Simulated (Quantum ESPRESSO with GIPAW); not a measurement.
# KBH4: NMR parameters from first principles, part 2 of 2

Aim: the magnetic shielding of every site in KBH4.

Quantum ESPRESSO with GIPAW; PBEsol.

So far. Step 2 (Self-consistent run): It converged in 10 cycles to an estimated accuracy of 2e-11 Ry, on 12 irreducible k-points.

## (3) GIPAW: job nmr

Level of this step: DFT, PBEsol, plane-wave PAW (pslibrary 1.0.0 recipes), scalar-relativistic, GIPAW shieldings (Quantum ESPRESSO with GIPAW).

The job finds the current that a weak uniform field induces (applied as a long wave, q_gipaw) and the field that this current makes at each nucleus. On atoms with p or d valence electrons much of the paramagnetic part arises close to the nucleus, where the PAW partial waves rebuild the true states. pawproj makes the reconstruction use the PAW data sets' own projectors.

nmr.in reads:

```
&inputgipaw
  job = 'nmr'
  prefix = 'x'
  tmp_dir = './tmp/'
  restart_mode = 'from_scratch'
  verbosity = 'low'
  q_gipaw = 0.01
  spline_ps = .true.
  conv_threshold = 1.0d-11
  use_nmr_macroscopic_shape = .false.
  pawproj(1) = .true.
  pawproj(2) = .true.
  pawproj(3) = .true.
/
```

On the command line:

```console
mpirun -np 4 gipaw.x -in nmr.in > nmr.out
```

The log of the run:

```text
[banner, memory and clock lines left out]
[a note of our patched build left out]

     Parallelizing q-star over 1 images

     IMPORTANT: XC functional enforced from input :
     Exchange-correlation= PBESOL
                           (   1   4  10   8   0   0   0)
     Any further DFT definition will be discarded
     Please, verify this is what you really want

     Check: negative core charge=   -0.000001
[...]
projs nearly linearly dependent: l=0  n1,n2= 1, 2  s=  0.99583929
[...]
projs nearly linearly dependent: l=0  n1,n2= 1, 2  s=  0.99970544
[...]
alpha_pv=     53.8358 eV

     spline_ps is .false., expect some extrapolation errors

     q-space interpolation up to    66.00 Rydberg

     GIPAW job: nmr
     NMR macroscopic correction: no
[...]
Computing the magnetic susceptibility     isolve=0    ethr=  0.1000E-10
     Starting from scratch
     k-point #    1 of    12      pool #  1    cpu time:       1.1
[...]
End of magnetic susceptibility calculation

     f-sum rule (1st term):
           -33.1868          0.0000          0.0000
             0.0000        -33.1868          0.0000
             0.0000          0.0000        -33.1857

     f-sum rule (2nd term):
            -0.1788          0.0000          0.0000
             0.0000         -0.1788          0.0000
             0.0000          0.0000         -0.1795

     f-sum rule (should be   -33.3642):
           -33.3656          0.0000          0.0000
             0.0000        -33.3656          0.0000
             0.0000          0.0000        -33.3652

[... susceptibilities left out ...]
     Contributions to the NMR chemical shifts: -------------------------------

     Macroscopic shape contribution in ppm:                    0.00
             0.0000          0.0000          0.0000
             0.0000          0.0000          0.0000
             0.0000          0.0000          0.0000

     Core contribution in ppm:

     Atom  1  K   pos: (  0.500000  0.500000  0.701458)  core sigma:        1192.38
     Atom  2  K   pos: (  0.000000  0.000000  0.000000)  core sigma:        1192.38
     Atom  3  B   pos: (  0.500000  0.500000  0.000000)  core sigma:         164.77
     Atom  4  B   pos: (  0.000000  0.000000  0.701458)  core sigma:         164.77
     Atom  5  H   pos: (  0.284794  0.500000  0.152104)  core sigma:           0.00
     Atom  6  H   pos: (  0.000000  0.784794  0.853563)  core sigma:           0.00
     Atom  7  H   pos: (  0.715206  0.500000  0.152104)  core sigma:           0.00
     Atom  8  H   pos: (  0.000000  0.215206  0.853563)  core sigma:           0.00
     Atom  9  H   pos: (  0.784794  0.000000  0.549354)  core sigma:           0.00
     Atom 10  H   pos: (  0.500000  0.715206  1.250812)  core sigma:           0.00
     Atom 11  H   pos: (  0.215206  0.000000  0.549354)  core sigma:           0.00
     Atom 12  H   pos: (  0.500000  0.284794  1.250812)  core sigma:           0.00

     Bare contribution in ppm:

     Atom  1  K   pos: (  0.500000  0.500000  0.701458)  bare sigma:         119.30
[...]
Atom  2  K   pos: (  0.000000  0.000000  0.000000)  bare sigma:         119.30
[...]
Atom  3  B   pos: (  0.500000  0.500000  0.000000)  bare sigma:         -13.25
[...]
Atom  4  B   pos: (  0.000000  0.000000  0.701458)  bare sigma:         -13.25
[...]
Atom  5  H   pos: (  0.284794  0.500000  0.152104)  bare sigma:          23.14
[...]
Atom  6  H   pos: (  0.000000  0.784794  0.853563)  bare sigma:          23.14
[...]
Atom  7  H   pos: (  0.715206  0.500000  0.152104)  bare sigma:          23.14
[...]
Atom  8  H   pos: (  0.000000  0.215206  0.853563)  bare sigma:          23.14
[...]
Atom  9  H   pos: (  0.784794  0.000000  0.549354)  bare sigma:          23.14
[...]
Atom 10  H   pos: (  0.500000  0.715206  1.250812)  bare sigma:          23.14
[...]
Atom 11  H   pos: (  0.215206  0.000000  0.549354)  bare sigma:          23.14
[...]
Atom 12  H   pos: (  0.500000  0.284794  1.250812)  bare sigma:          23.14
[...]
Diamagnetic contribution in ppm:

     Atom  1  K   pos: (  0.500000  0.500000  0.701458)  dia sigma:          -3.52
[...]
Atom  2  K   pos: (  0.000000  0.000000  0.000000)  dia sigma:          -3.52
[...]
Atom  3  B   pos: (  0.500000  0.500000  0.000000)  dia sigma:           3.27
[...]
Atom  4  B   pos: (  0.000000  0.000000  0.701458)  dia sigma:           3.27
[...]
Atom  5  H   pos: (  0.284794  0.500000  0.152104)  dia sigma:           1.05
[...]
Atom  6  H   pos: (  0.000000  0.784794  0.853563)  dia sigma:           1.05
[...]
Atom  7  H   pos: (  0.715206  0.500000  0.152104)  dia sigma:           1.05
[...]
Atom  8  H   pos: (  0.000000  0.215206  0.853563)  dia sigma:           1.05
[...]
Atom 11  H   pos: (  0.215206  0.000000  0.549354)  dia sigma:           1.05
[...]
Atom 12  H   pos: (  0.500000  0.284794  1.250812)  dia sigma:           1.05
[...]
Paramagnetic contribution in ppm:

     Atom  1  K   pos: (  0.500000  0.500000  0.701458)  para sigma:        -254.05
[...]
Atom  2  K   pos: (  0.000000  0.000000  0.000000)  para sigma:        -254.05
[...]
Atom  3  B   pos: (  0.500000  0.500000  0.000000)  para sigma:         -23.47
[...]
Atom  4  B   pos: (  0.000000  0.000000  0.701458)  para sigma:         -23.47
[...]
Atom  5  H   pos: (  0.284794  0.500000  0.152104)  para sigma:           0.00
[...]
Atom  6  H   pos: (  0.000000  0.784794  0.853563)  para sigma:           0.00
[...]
Atom  7  H   pos: (  0.715206  0.500000  0.152104)  para sigma:           0.00
[...]
Atom  8  H   pos: (  0.000000  0.215206  0.853563)  para sigma:           0.00
[...]
Atom  9  H   pos: (  0.784794  0.000000  0.549354)  para sigma:           0.00
[...]
Atom 10  H   pos: (  0.500000  0.715206  1.250812)  para sigma:           0.00
[...]
Atom 11  H   pos: (  0.215206  0.000000  0.549354)  para sigma:           0.00
[...]
Atom 12  H   pos: (  0.500000  0.284794  1.250812)  para sigma:           0.00
[...]
Paramagnetic US occ-occ contribution in ppm:

     Atom  1  K   pos: (  0.500000  0.500000  0.701458)  para_oo sigma:           0.14
[...]
Atom  2  K   pos: (  0.000000  0.000000  0.000000)  para_oo sigma:           0.14
[...]
Atom  3  B   pos: (  0.500000  0.500000  0.000000)  para_oo sigma:           0.01
[...]
Atom  4  B   pos: (  0.000000  0.000000  0.701458)  para_oo sigma:           0.01
[...]
Atom  5  H   pos: (  0.284794  0.500000  0.152104)  para_oo sigma:           0.00
[...]
Atom  6  H   pos: (  0.000000  0.784794  0.853563)  para_oo sigma:           0.00
[...]
Atom  7  H   pos: (  0.715206  0.500000  0.152104)  para_oo sigma:           0.00
[...]
Atom  8  H   pos: (  0.000000  0.215206  0.853563)  para_oo sigma:           0.00
[...]
Atom  9  H   pos: (  0.784794  0.000000  0.549354)  para_oo sigma:           0.00
[...]
Atom 10  H   pos: (  0.500000  0.715206  1.250812)  para_oo sigma:           0.00
[...]
Atom 11  H   pos: (  0.215206  0.000000  0.549354)  para_oo sigma:           0.00
[...]
Atom 12  H   pos: (  0.500000  0.284794  1.250812)  para_oo sigma:           0.00
[...]
Paramagnetic US L_R Q_R contribution in ppm:

     Atom  1  K   pos: (  0.500000  0.500000  0.701458)  para_lq sigma:         108.51
[...]
Atom  2  K   pos: (  0.000000  0.000000  0.000000)  para_lq sigma:         108.51
[...]
Atom  3  B   pos: (  0.500000  0.500000  0.000000)  para_lq sigma:          -2.77
[...]
Atom  4  B   pos: (  0.000000  0.000000  0.701458)  para_lq sigma:          -2.77
[...]
Atom  5  H   pos: (  0.284794  0.500000  0.152104)  para_lq sigma:           0.00
[...]
Atom  6  H   pos: (  0.000000  0.784794  0.853563)  para_lq sigma:           0.00
[...]
Atom  7  H   pos: (  0.715206  0.500000  0.152104)  para_lq sigma:           0.00
[...]
Atom  8  H   pos: (  0.000000  0.215206  0.853563)  para_lq sigma:           0.00
[...]
Atom  9  H   pos: (  0.784794  0.000000  0.549354)  para_lq sigma:           0.00
[...]
Atom 10  H   pos: (  0.500000  0.715206  1.250812)  para_lq sigma:           0.00
[...]
Atom 11  H   pos: (  0.215206  0.000000  0.549354)  para_lq sigma:           0.00
[...]
Atom 12  H   pos: (  0.500000  0.284794  1.250812)  para_lq sigma:           0.00
[...]
Total NMR chemical shifts in ppm: ---------------------------------------
     (adopting the Simpson convention for anisotropy and asymmetry)-----------

     Atom  1  K   pos: (  0.500000  0.500000  0.701458)  Total sigma:        1162.75
          1159.1193         -0.0000          0.0000
             0.0000       1159.1193         -0.0000
             0.0000         -0.0000       1170.0204

     K       1    anisotropy:     10.90    eta:    0.0000
[...]
Atom  2  K   pos: (  0.000000  0.000000  0.000000)  Total sigma:        1162.75
[... its tensor is left out ...]
     Atom  3  B   pos: (  0.500000  0.500000  0.000000)  Total sigma:         128.56
           128.6535         -0.0000         -0.0000
             0.0000        128.6535          0.0000
            -0.0000          0.0000        128.3852

     B       3    anisotropy:     -0.27    eta:    0.0000
[...]
Atom  4  B   pos: (  0.000000  0.000000  0.701458)  Total sigma:         128.56
[... its tensor is left out ...]
     Atom  5  H   pos: (  0.284794  0.500000  0.152104)  Total sigma:          24.19
            24.2052          0.0000          0.2461
             0.0000         24.2420          0.0000
            -0.0450         -0.0000         24.1140

     H       5    anisotropy:     -0.21    eta:    0.2033
[...]
Atom  6  H   pos: (  0.000000  0.784794  0.853563)  Total sigma:          24.19
[... its tensor is left out ...]
     Atom  7  H   pos: (  0.715206  0.500000  0.152104)  Total sigma:          24.19
[... its tensor is left out ...]
     Atom  8  H   pos: (  0.000000  0.215206  0.853563)  Total sigma:          24.19
[... its tensor is left out ...]
     Atom  9  H   pos: (  0.784794  0.000000  0.549354)  Total sigma:          24.19
[... its tensor is left out ...]
     Atom 10  H   pos: (  0.500000  0.715206  1.250812)  Total sigma:          24.19
[... its tensor is left out ...]
     Atom 11  H   pos: (  0.215206  0.000000  0.549354)  Total sigma:          24.19
[... its tensor is left out ...]
     Atom 12  H   pos: (  0.500000  0.284794  1.250812)  Total sigma:          24.19
[... its tensor is left out ...]
```

Run time: 2.2 min. Hardware: 4 MPI ranks of Arm Neoverse V1, shared host; peak memory 0.49 GiB; 8.7 min of CPU time.

The f-sum rule is met to 0.0014 of 33.4 (0.004 %). Converged shieldings require that this miss be small, but a small miss does not prove them.

From the symmetric part of each tensor, with principal values σ11 ≤ σ22 ≤ σ33: σ_iso is their mean, the span is σ33 − σ11 and the skew 3(σ_iso − σ22)/span. (gipaw.x prints an anisotropy in another convention.)

```csv
site,atom no.,atoms in cell,σ_iso (ppm),span (ppm),skew
K,1,2,1162.8,10.9,1.00
B,3,2,128.6,0.3,-
H,5,8,24.19,0.22,-
```

The macroscopic shape term is switched off. For a spherical sample the valence susceptibility of this run would add about 7 ppm to every site, a rough estimate, since the susceptibility converges slowly and lacks part of the PAW terms. Differences within the crystal don't depend on it, but shieldings of different compounds can't be compared to better than a few ppm without it.

An axis of order three or more runs through K and B, so two principal values coincide and the skew is ±1. In this run the largest span is that of K (site symmetry -4m2), with principal values 1159.1, 1159.1 and 1170.0 ppm.

How the isotropic values are made up (ppm). The core part is that of the free atom's core; bare is the current of the smooth valence states; the last two are what the PAW spheres add to the diamagnetic and the paramagnetic current:

```
site    core   bare  reconstruction, dia  reconstruction, para
   K  1192.4  119.3                 -3.5                -145.4
   B   164.8  -13.2                  3.3                 -26.2
   H     0.0   23.1                  1.0                   0.0
```

11B and 39K also have a quadrupolar coupling here. It is not given: on PAW files the efg job of this gipaw.x leaves out the augmentation charge of neighbouring atoms and can miss by tens of per cent.

## (4) NMR parameters by site

A shielding is counted from the bare nucleus and a shift from a reference compound, with the opposite sign. A fitted line does better than one reference, as its slope takes up part of the functional's error. For ¹H and ⁷Li, with little paramagnetic shielding, slope and scatter come mostly from geometry, vibration and the shape term.

Reference lines, from the same functional and files: 11B: δ = (95.8 − σ), zero at BF3.Et2O, fitted to 4 measured values, from BN, Ca(BH4)2 and LiBH4, with a scatter of 2.2 ppm r.m.s., with σ taken with the shape term of a sphere (6.7 ppm here); 1H: δ = (29.71 − σ) / 1.204, zero at TMS, fitted to 11 measured values, from Ca(BH4)2, Ca(OH)2, CsH2PO4, LiBH4, LiH, MgH2, NaH, NaOH and NH4H2PO4, with a scatter of 0.61 ppm r.m.s., with σ taken with the shape term of a sphere (6.7 ppm here). Kinds of site that fitted badly were split off after the misses were seen, so the scatter is that of the points kept.

Covalently bonded atoms count as neighbours within 1.18 times the sum of their radii. Otherwise a cation's neighbours lie within 1.2 times its shortest bond (1.3 for large cations, each anion's radius taken off where they differ), and an anion's are the cations that count it.

```
site  atom no.  atoms in cell  surroundings     bonds (Å)  δ_iso (ppm)
   K         1              2          KH12  2.76 to 2.79            -
   B         3              2           BH4         1.234        -39.5
   H         5              8    bound to B         1.234        -1.00
```

Simulated spectrum, 1H MAS at 30 kHz, 20 T (851.5 MHz), lines broadened by 0.5 ppm; rigid lattice, with dipolar and J couplings left out: a single narrow line at -1.00 ppm.

## (5) Other settings and structures

Each row names what was changed: another mesh tests the sampling of the zone.

Changes of σ_iso (ppm) against the run above (PBEsol, cutoffs 55 and 330 Ry, mesh 5×5×3, 9.9 min). Times are CPU times of pw.x and gipaw.x together, on 4 MPI ranks of Arm Neoverse V1, shared host; on a shared host they are rough.

| run | CPU time | f-sum miss | K | B | H |
| --- | --- | --- | --- | --- | --- |
| mesh 6×6×4 | 10 min | 0.0019 | -0.1 | -0.0 | +0.00 |

## (6) Outcome

* 11B shift: -39.5 ppm
* 1H shift: -1.00 ppm
* 39K shielding without shape term: 1162.8 ppm

11B has one site (BH4), with isotropic shift -39.5 ppm. 1H has one site (bound to B), with isotropic shift -1.00 ppm. Going to mesh 6×6×4 changes no isotropic shielding by more than 0.057 ppm, so the main run is converged in that respect. A higher cutoff was not carried through on these files. Hydrogen's values are less sure: the bulk susceptibility matters on its narrow scale, and it is treated as a fixed classical nucleus at 0 K. Groups such as BH4 often reorient fast at room temperature, which averages anisotropies and couplings that this rigid-lattice calculation keeps whole. This build of gipaw.x prints that it is not audited and that its numbers are no references by themselves. It also reports spline_ps as false although the input sets it; why was not traced.

[Banner, clock, file and message-heading lines were taken out of the pw.x and gipaw.x logs.]

[Logs are printed without paths, hosts, clocks, repeated set-up lines and the standing remarks that a program may print on its own settings, such as how far it seeks lower states.]

[Hosts, paths, dates, database ids (printed as entryN), source tags and the programs' standing remarks are cut or masked in the printed files.]

[Where no reference line passes its bar on scatter, no shift is given, so a measured shift of this compound may stand uncompared.]

[This study's Quantum ESPRESSO runs used a patched development version (8.0dev).]
